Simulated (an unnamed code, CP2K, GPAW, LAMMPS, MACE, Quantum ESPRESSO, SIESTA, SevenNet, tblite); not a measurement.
**Ionic liquid ethylpyridinium dicyanamide with Li salt at 400 K (98 atoms) in CP2K**

How do the settings of CP2K change the result for ionic liquid ethylpyridinium dicyanamide with Li salt at 400 K (98 atoms)? A plane-wave run serves as the yardstick.

Method: the method is named at each step, in CP2K 2026.2.

## Step 1: Set-up

The cell holds 98 atoms: 38 C, 19 N, 40 H and 1 Li. Cell: a = 10.520 Å, b = 10.520 Å, c = 10.520 Å, α = 90.0°, β = 90.0°, γ = 90.0°. 4 ethylpyridinium, 5 dicyanamide, 1 Li+ placed at random, at 1.1 g/cm³; overlaps pushed apart, then 10 ps at 700 K with Joung-Cheatham ions (J. Phys. Chem. B 112, 9020 (2008)); MMFF94 bonds, angles, torsions, charges and radii (Halgren, J. Comput. Chem. 17, 490 (1996)) in harmonic and 12-6 forms; charges of ions scaled by 0.8. Snapshot after 30 ps at 400 K and fixed volume.

The yardstick, on the same geometry:

| Item | Value |
| --- | --- |
| method | Kohn-Sham DFT, PBE, PAW, plane waves (unnamed code); cutoff 420 eV, Γ point, fermi-dirac smearing of 0.05 eV; PAW set soft_2 |
| r.m.s. force component | 1.687 eV/Å |
| longest force | 9.652 eV/Å |
| pressure | 0.7686 GPa |
| gap (highest filled to lowest empty level) | 1.781 eV |
| SCF cycles | 11 |
| time | 5.9 s on 8 threads of Arm Neoverse V2, shared host |
| CPU time | 41 s |

## Step 2: PBE, DZVP-MOLOPT-SR, 600/50 Ry, diagonalisation

Method: Kohn-Sham DFT, PBE, GTH-PBE pseudopotentials, Gaussian and plane waves, DZVP-MOLOPT-SR-GTH, diagonalisation.

input.inp

```
&GLOBAL
  PROJECT cell
  RUN_TYPE ENERGY_FORCE
  PRINT_LEVEL LOW
&END GLOBAL
&FORCE_EVAL
  METHOD QS
  STRESS_TENSOR ANALYTICAL
  &DFT
    BASIS_SET_FILE_NAME BASIS_MOLOPT
    POTENTIAL_FILE_NAME GTH_POTENTIALS
    &MGRID
      CUTOFF 600
      REL_CUTOFF 50
      NGRIDS 5
    &END MGRID
    &QS
      EPS_DEFAULT 1.0E-12
    &END QS
    &SCF
      SCF_GUESS ATOMIC
      EPS_SCF 1.0E-06
      MAX_SCF 200
      ADDED_MOS 14
      &DIAGONALIZATION
        ALGORITHM STANDARD
      &END DIAGONALIZATION
      &SMEAR ON
        METHOD FERMI_DIRAC
        ELECTRONIC_TEMPERATURE [K] 580
      &END SMEAR
      &MIXING
        METHOD BROYDEN_MIXING
        ALPHA 0.3
        NBROYDEN 8
      &END MIXING
      &PRINT
        &RESTART OFF
        &END RESTART
      &END PRINT
    &END SCF
    &XC
      &XC_FUNCTIONAL PBE
      &END XC_FUNCTIONAL
    &END XC
    &PRINT
      &MULLIKEN ON
      &END MULLIKEN
      &LOWDIN ON
      &END LOWDIN
      &MO ON
        EIGENVALUES T
        OCCUPATION_NUMBERS T
        MO_INDEX_RANGE 134 157
        &EACH
          QS_SCF 0
        &END EACH
        ADD_LAST NUMERIC
      &END MO
    &END PRINT
  &END DFT
  &SUBSYS
    &CELL
      A 10.51987 0.00000 0.00000
      B 0.00000 10.51987 0.00000
      C 0.00000 0.00000 10.51987
    &END CELL
    &TOPOLOGY
      COORD_FILE_NAME structure.xyz
      COORD_FILE_FORMAT XYZ
    &END TOPOLOGY
    &KIND C
      BASIS_SET DZVP-MOLOPT-SR-GTH-q4
      POTENTIAL GTH-PBE-q4
    &END KIND
    &KIND N
      BASIS_SET DZVP-MOLOPT-SR-GTH-q5
      POTENTIAL GTH-PBE-q5
    &END KIND
    &KIND H
      BASIS_SET DZVP-MOLOPT-SR-GTH-q1
      POTENTIAL GTH-PBE-q1
    &END KIND
    &KIND Li
      BASIS_SET DZVP-MOLOPT-SR-GTH-q3
      POTENTIAL GTH-PBE-q3
    &END KIND
  &END SUBSYS
  &PRINT
    &FORCES ON
    &END FORCES
    &STRESS_TENSOR ON
    &END STRESS_TENSOR
  &END PRINT
&END FORCE_EVAL
```

structure.xyz

```xyz
98

C 5.06090 8.70730 9.27747
C 4.39962 9.06655 0.00158
N 3.05560 9.53027 10.05626
C 1.94881 8.77462 10.30537
C 0.66938 9.04625 9.92203
C 0.48886 10.17387 9.11442
C 1.65940 0.29140 8.72623
C 2.87382 0.07343 9.29283
H 4.49914 8.07768 8.58989
H 5.42257 9.63010 8.83974
H 5.70556 7.89727 9.42801
H 4.37458 8.26978 0.73997
H 4.93287 9.88794 0.42953
H 2.11313 7.90368 0.47287
H 10.33199 8.38065 10.14115
H 10.03511 0.09468 8.78283
H 1.44732 1.24587 8.24295
H 3.78821 0.61078 9.09127
C 9.88184 9.37910 3.29840
C 10.24888 10.03133 4.62096
N 0.51305 9.12841 5.36829
C 0.04734 7.95071 5.76962
C 0.91323 7.05852 6.45962
C 2.19718 7.39379 6.76470
C 2.66311 8.66122 6.39166
C 1.80205 9.44127 5.61729
H 9.50165 10.16283 2.64101
H 0.25279 8.94536 2.89454
H 9.23992 8.55308 3.37214
H 0.16274 0.47750 4.67408
H 9.28852 10.11507 5.22238
H 9.49976 7.65184 5.75816
H 0.44204 6.21451 6.84023
H 2.86477 6.72725 7.29143
H 3.66197 9.04509 6.63425
H 2.18929 10.27707 5.08415
C 7.03074 4.94129 10.11107
C 8.50531 5.03134 9.87479
N 9.22172 4.26549 0.38166
C 9.83092 3.16764 0.09510
C 0.16769 2.58073 1.04368
C 0.14339 3.02446 2.32920
C 9.95138 4.12779 2.63186
C 9.29115 4.74509 1.63689
H 6.78195 3.93885 10.25351
H 6.84728 5.47843 0.48612
H 6.44573 5.45150 9.34827
H 8.69636 4.60328 8.75821
H 8.69783 6.13245 9.89425
H 9.66103 2.84015 9.59528
H 0.65065 1.59997 0.94426
H 0.51873 2.37938 3.08895
H 9.84113 4.40330 3.68995
H 8.82943 5.72176 1.78522
C 4.65978 4.63001 5.86598
C 4.11011 5.08215 4.50093
[... 38 atom lines left out ...]
N 7.79827 0.77489 0.36062
C 7.04253 1.20190 9.71762
N 6.44921 1.57514 8.80892
Li 6.76533 0.48770 7.04789
```

The run is started by

```
$ OMP_NUM_THREADS=2 cp2k.psmp -i input.inp > output.txt
```

Numbers of over 12 decimals in the logs are rounded to 6 here.

Output:

```text
CP2K| version string:                                       CP2K version 2026.2
 CP2K| Input file name                                                 input.inp
 GLOBAL| Basis set file name                                        BASIS_MOLOPT
 GLOBAL| Potential file name                                      GTH_POTENTIALS
 GLOBAL| Run type                                                   ENERGY_FORCE
 GLOBAL| Total number of message passing processes                             1
 GLOBAL| Number of threads for this process                                    2
 TOTAL NUMBERS AND MAXIMUM NUMBERS
  Total number of            - Atomic kinds:                                   4
                             - Atoms:                                         98
                             - Shell sets:                                    98
                             - Shells:                                       409
                             - Primitive Cartesian functions:                490
                             - Cartesian basis functions:                   1004
                             - Spherical basis functions:                    947
  Maximum angular momentum of- Orbital basis functions:                        2
                             - Local part of the GTH pseudopotential:          6
                             - Non-local part of the GTH pseudopotential:      0
 SCF PARAMETERS         Density guess:                                    ATOMIC
                        max_scf:                                             200
                        eps_scf:                                        1.00E-06
                        added MOs                                        14    0
                        Mixing method:                            BROYDEN_MIXING
                                                charge density mixing in g-space
                        Smear method:                                FERMI_DIRAC
                        Electronic temperature [K]:                        580.0
                        Electronic temperature [a.u.]:                  1.84E-03
                        Accuracy threshold:                             1.00E-10
 Extrapolation method: initial_guess
 Number of electrons:                                                        290
 Number of occupied orbitals:                                                145
 Number of molecular orbitals:                                               159
 Number of orbital functions:                                                947
 Number of independent orbital functions:                                    947
 SCF WAVEFUNCTION OPTIMIZATION
  Step     Update method      Convergence         Total energy    Change
     1 NoMix/Diag. 0.30E+00     1.05263323      -427.2747448779 -4.27E+02
     2 Broy./Diag. 0.30E+00     0.38368751      -411.2304916938  1.60E+01
     3 Broy./Diag. 0.30E+00     0.07670002      -427.9106447918 -1.67E+01
     4 Broy./Diag. 0.30E+00     0.04445148      -434.3062217597 -6.40E+00
     5 Broy./Diag. 0.30E+00     0.00979860      -437.1166527071 -2.81E+00
     6 Broy./Diag. 0.30E+00     0.00493241      -436.1960704325  9.21E-01
     7 Broy./Diag. 0.30E+00     0.00172384      -435.7125313802  4.84E-01
[...]
17 Broy./Diag. 0.30E+00     0.00000326      -435.7399474574 -1.83E-05
    18 Broy./Diag. 0.30E+00     0.00000169      -435.7399290716  1.84E-05
    19 Broy./Diag. 0.30E+00     0.00000085      -435.7399369260 -7.85E-06
  *** SCF run converged in    19 steps ***
  Electronic density on regular grids:       -290.0000000000        0.0000000000
  Core density on regular grids:              289.9999999998       -0.0000000002
  Total charge density on r-space grids:       -0.0000000002
  Total charge density g-space grids:          -0.0000000002
  Overlap energy of the core charge distribution:               9.20202e-05
  Self energy of the core charge distribution:              -1041.658150
  Core Hamiltonian energy:                                    315.793567
  Hartree energy:                                             419.678056
  Exchange-correlation energy:                               -129.553502
  Electronic entropic energy:                                  -9.8261e-09
  Fermi energy:                                                 0.022999
  Total energy:                                              -435.739937
  Total energy (extrapolated to T->0):                       -435.739937
 MO| EIGENVALUES AND OCCUPATION NUMBERS
 MO|
 MO|  Index      Eigenvalue [a.u.]        Eigenvalue [eV]             Occupation
 MO|    134              -0.093469              -2.543417               2.000000
 MO|    135              -0.085366              -2.322923               2.000000
 MO|    136              -0.075612              -2.057498               2.000000
 MO|    137              -0.074730              -2.033506               2.000000
 MO|    138              -0.070863              -1.928268               2.000000
 MO|    139              -0.066617              -1.812732               2.000000
[...]
MO|    155               0.141890               3.861028               0.000000
 MO|    156               0.146411               3.984034               0.000000
 MO|    157               0.154565               4.205927               0.000000
 MO| Sum:                                                             290.000000
 MO| E(Fermi):            0.022999 a.u.          0.625844 eV
 !-----------------------------------------------------------------------------!
                     Mulliken Population Analysis
 #  Atom  Element  Kind  Atomic population                           Net charge
       1     C        1          4.196413                             -0.196413
       2     C        1          4.043399                             -0.043399
       3     N        2          4.826623                              0.173377
       4     C        1          3.938987                              0.061013
       5     C        1          4.023787                             -0.023787
       6     C        1          3.991711                              0.008289
[...]
# Total charge                            290.000000                  0.000000
 !-----------------------------------------------------------------------------!
 LOWDIN POPULATION ANALYSIS
 #  Atom  Element  Kind  Atomic population                           Net charge
[...]
96     C        1          4.227998                             -0.227998
      97     N        2          5.043926                             -0.043926
      98     Li       4          2.642307                              0.357693
 # Total charge                            290.000000                 -0.000000
 ENERGY| Total FORCE_EVAL ( QS ) energy [hartree]           -435.739946
 FORCES| Atomic forces [hartree/bohr]
 FORCES|   Atom     x               y               z               |f|
 FORCES|      1  3.40477859E-03 -1.40718377E-02 -2.90896529E-02   3.24933384E-02
 FORCES|      2 -2.26605563E-02  2.57921714E-03 -4.49604379E-04   2.28112980E-02
 FORCES|      3 -3.46048027E-02 -2.70544026E-02  3.38346713E-02   5.54456315E-02
 FORCES|      4  1.88457270E-02 -4.83721846E-02  4.72195417E-02   7.01763122E-02
 FORCES|      5 -2.75404501E-02  4.30035152E-03 -1.86845265E-02   3.35571296E-02
 FORCES|      6 -4.59390177E-03 -2.09833213E-03 -4.69611425E-03   6.89640633E-03
[...]
FORCES|     96  8.83614508E-02 -8.18176166E-02  1.32219042E-01   1.78839994E-01
 FORCES|     97 -3.93194922E-02  2.83198618E-02 -6.17606624E-02   7.85010602E-02
 FORCES|     98  1.89400274E-04  9.41543813E-03 -3.20393091E-03   9.94743791E-03
 FORCES| Sum    -1.18503344E-04  6.17811131E-04  4.65541544E-04
 FORCES| Total atomic force                                       7.82599876E-04
 STRESS| Analytical stress tensor [bar]
 STRESS|                        x                   y                   z
 STRESS|      x        4.93632879341E+03   5.29647270754E+02  -9.13224482725E+03
 STRESS|      y        5.29647270754E+02   2.03526321954E+04  -9.52705584170E+02
 STRESS|      z       -9.13224482725E+03  -9.52705584170E+02   1.43558513153E+04
 STRESS| 1/3 Trace                                             1.32149374347E+04
```

Banners, paths, timers and routine set-up lines are dropped from the logs unmarked, and long logs keep their key lines alone; longer cuts are marked.

Against the reference:

```
r.m.s. force component                           : 1.814 eV/Å
r.m.s. difference of force components            : 175.1 meV/Å
longest difference of force vectors              : 792.9 meV/Å
force difference over r.m.s. force               : 10.38 %
slope of forces against the reference's          : 1.073
correlation of force components                  : 0.9976
gap (highest filled to lowest empty level) : 1.663 eV
gap difference                                   : -0.1182 eV
pressure                                         : 1.321 GPa
pressure difference                              : 0.5529 GPa
```

Length of the force difference by element (eV/Å):

```csv
element,atoms,mean,most
C,38,0.28,0.79
H,40,0.035,0.13
Li,1,0.021,0.021
N,19,0.37,0.79
```

Levels nearest the highest filled one (eV from it): -2.34, -2.12, -1.85, -1.83, -1.72, -1.61, -1.42, -0.64, -0.51, -0.25, -0.07, 0.00, 1.66, 1.75, 1.80, 2.00, 2.35, 2.46, 2.59, 2.82, 3.81, 4.07, 4.19, 4.41.

Local excerpt of 13 atoms (numbers count through the whole input) about C94, which bears the longest force; x, y, z are measured from there.

```csv
atom,x,y,z,distance (Å),bonds,Mulliken charge (e),Fx,Fy,Fz (eV/Å)
C94,0.00,0.00,0.00,0.00,2,0.33,-1.27,9.85,-3.18
N93,-0.05,-1.09,0.30,1.13,1,-0.52,0.25,-5.24,1.37
N95,-0.08,1.48,-0.28,1.51,2,-0.33,-1.38,-2.28,-2.01
C96,-0.83,1.90,-1.45,2.53,2,0.31,4.54,-4.21,6.80
H27,1.63,0.34,2.00,2.60,1,0.08,-0.26,-0.25,-0.24
H13,-2.94,0.07,-0.22,2.95,1,0.07,0.15,0.81,0.66
H15,2.46,-1.44,-1.02,3.03,1,0.08,0.64,0.33,0.34
H70,-2.51,1.99,0.62,3.26,1,0.03,0.34,-1.33,-1.16
H29,1.37,-1.27,2.73,3.30,1,0.07,-1.62,-0.90,0.41
H16,2.16,0.80,-2.38,3.31,1,0.09,0.67,-0.80,0.26
C19,2.01,-0.44,2.65,3.36,4,-0.21,1.31,1.91,-0.31
H11,-2.17,-1.92,-1.74,3.38,1,0.07,2.64,-0.55,0.70
H10,-2.45,-0.19,-2.33,3.38,1,0.07,0.60,-0.39,-0.68
```

Forces lie 10 % from the reference's.

## Step 3: PBE, TZV2P-MOLOPT (SR for Li), 600/50 Ry, diagonalisation

Method: Kohn-Sham DFT, PBE, GTH-PBE pseudopotentials, Gaussian and plane waves, TZV2P-MOLOPT-GTH, diagonalisation.

input.inp, as its differences from that of step 2:

```diff
@@ -10,2 +10,3 @@
     BASIS_SET_FILE_NAME BASIS_MOLOPT
+    BASIS_SET_FILE_NAME BASIS_MOLOPT_UCL
     POTENTIAL_FILE_NAME GTH_POTENTIALS
@@ -72,3 +73,3 @@
     &KIND C
-      BASIS_SET DZVP-MOLOPT-SR-GTH-q4
+      BASIS_SET TZV2P-MOLOPT-GTH-q4
       POTENTIAL GTH-PBE-q4
@@ -76,3 +77,3 @@
     &KIND N
-      BASIS_SET DZVP-MOLOPT-SR-GTH-q5
+      BASIS_SET TZV2P-MOLOPT-GTH-q5
       POTENTIAL GTH-PBE-q5
@@ -80,3 +81,3 @@
     &KIND H
-      BASIS_SET DZVP-MOLOPT-SR-GTH-q1
+      BASIS_SET TZV2P-MOLOPT-GTH-q1
       POTENTIAL GTH-PBE-q1
@@ -84,3 +85,3 @@
     &KIND Li
-      BASIS_SET DZVP-MOLOPT-SR-GTH-q3
+      BASIS_SET TZV2P-MOLOPT-SR-GTH-q3
       POTENTIAL GTH-PBE-q3
```

structure.xyz is that of step 2.

The run is started by

```
$ OMP_NUM_THREADS=1 mpirun -np 4 cp2k.psmp -i input.inp > output.txt
```

Output:

```text
CP2K| version string:                                       CP2K version 2026.2
 CP2K| Input file name                                                 input.inp
 GLOBAL| Basis set file name                                        BASIS_MOLOPT
 GLOBAL| Potential file name                                      GTH_POTENTIALS
 GLOBAL| Run type                                                   ENERGY_FORCE
 GLOBAL| Total number of message passing processes                             4
 GLOBAL| Number of threads for this process                                    1
[... lines left out ...]
                        Smear method:                                FERMI_DIRAC
[... lines left out ...]
 Number of electrons:                                                        290
[... lines left out ...]
  Step     Update method    Convergence         Total energy    Change
[... lines left out ...]
  *** SCF run converged in    20 steps ***
[... lines left out ...]
  Fermi energy:                                                 0.021335
  Total energy:                                              -435.839967
  Total energy (extrapolated to T->0):                       -435.839967
[... lines left out ...]
 MO| E(Fermi):            0.021335 a.u.          0.580558 eV
[... lines left out ...]
      97     N        2          4.966793                              0.033207
      98     Li       4          2.810681                              0.189319
 # Total charge                            290.000000                  0.000000
 ENERGY| Total FORCE_EVAL ( QS ) energy [hartree]           -435.839947
 FORCES| Atomic forces [hartree/bohr]
 FORCES|   Atom     x               y               z               |f|
 FORCES|      1  3.81634026E-03 -1.46543682E-02 -2.73449593E-02   3.12579871E-02
 FORCES|      2 -2.21031963E-02  2.29965897E-03 -1.33756110E-03   2.22627219E-02
 FORCES|      3 -3.57586006E-02 -2.61524902E-02  3.27193634E-02   5.50743770E-02
[...]
FORCES|     97 -3.35377799E-02  2.44327002E-02 -5.32698393E-02   6.75234426E-02
 FORCES|     98  2.80800460E-04  9.40523634E-03 -3.08986675E-03   9.90376676E-03
 FORCES| Sum    -1.40505073E-04  7.76093045E-04  4.38484418E-04
 FORCES| Total atomic force                                       9.02402723E-04
 STRESS| Analytical stress tensor [bar]
 STRESS|                        x                   y                   z
 STRESS|      x        5.04174311246E+02   2.82111440179E+02  -9.23263435959E+03
 STRESS|      y        2.82111440179E+02   1.62723217066E+04  -1.44358148154E+03
 STRESS|      z       -9.23263435959E+03  -1.44358148154E+03   1.13747544639E+04
 STRESS| 1/3 Trace                                             9.38375016056E+03
```

Numbers from this run, and their distance from the reference:

```yaml
r_m_s_force_component: 1.699 eV/Å
r_m_s_difference_of_force_components: 34.37 meV/Å
longest_difference_of_force_vectors: 126.5 meV/Å
force_difference_over_r_m_s_force: 2.037 %
slope_of_forces_against_the_reference_s: 1.006
correlation_of_force_components: 0.9998
spacing_of_highest_filled_and_lowest_empty_level: 1.777 eV
gap_difference: -0.0038 eV
pressure: 0.9384 GPa
pressure_difference: 0.1698 GPa
```

Against the first run (10 %), the force difference from the reference is 2.0 %, with 1624 basis functions against 947: the larger basis brings the forces nearer.

(Part 1 of 2 ends here.)

[Also dropped from logs without a mark: logging warnings of Python, and SIESTA's first energy breakdown and zero terms.]

[Logs are printed without paths, hosts, clocks, repeated set-up lines and the standing remarks that a program may print on its own settings, such as how far it seeks lower states.]

[Hosts, paths, dates, database ids (printed as entryN), source tags and the programs' standing remarks are cut or masked in the printed files.]

[The MMFF94 radii named for the starting cell were scaled by 0.96; in molecules described by MMFF94, hydrogen bound to N, O or S took a small fixed 12-6 site in their place.]

[This study's Quantum ESPRESSO runs used version 7.5.]
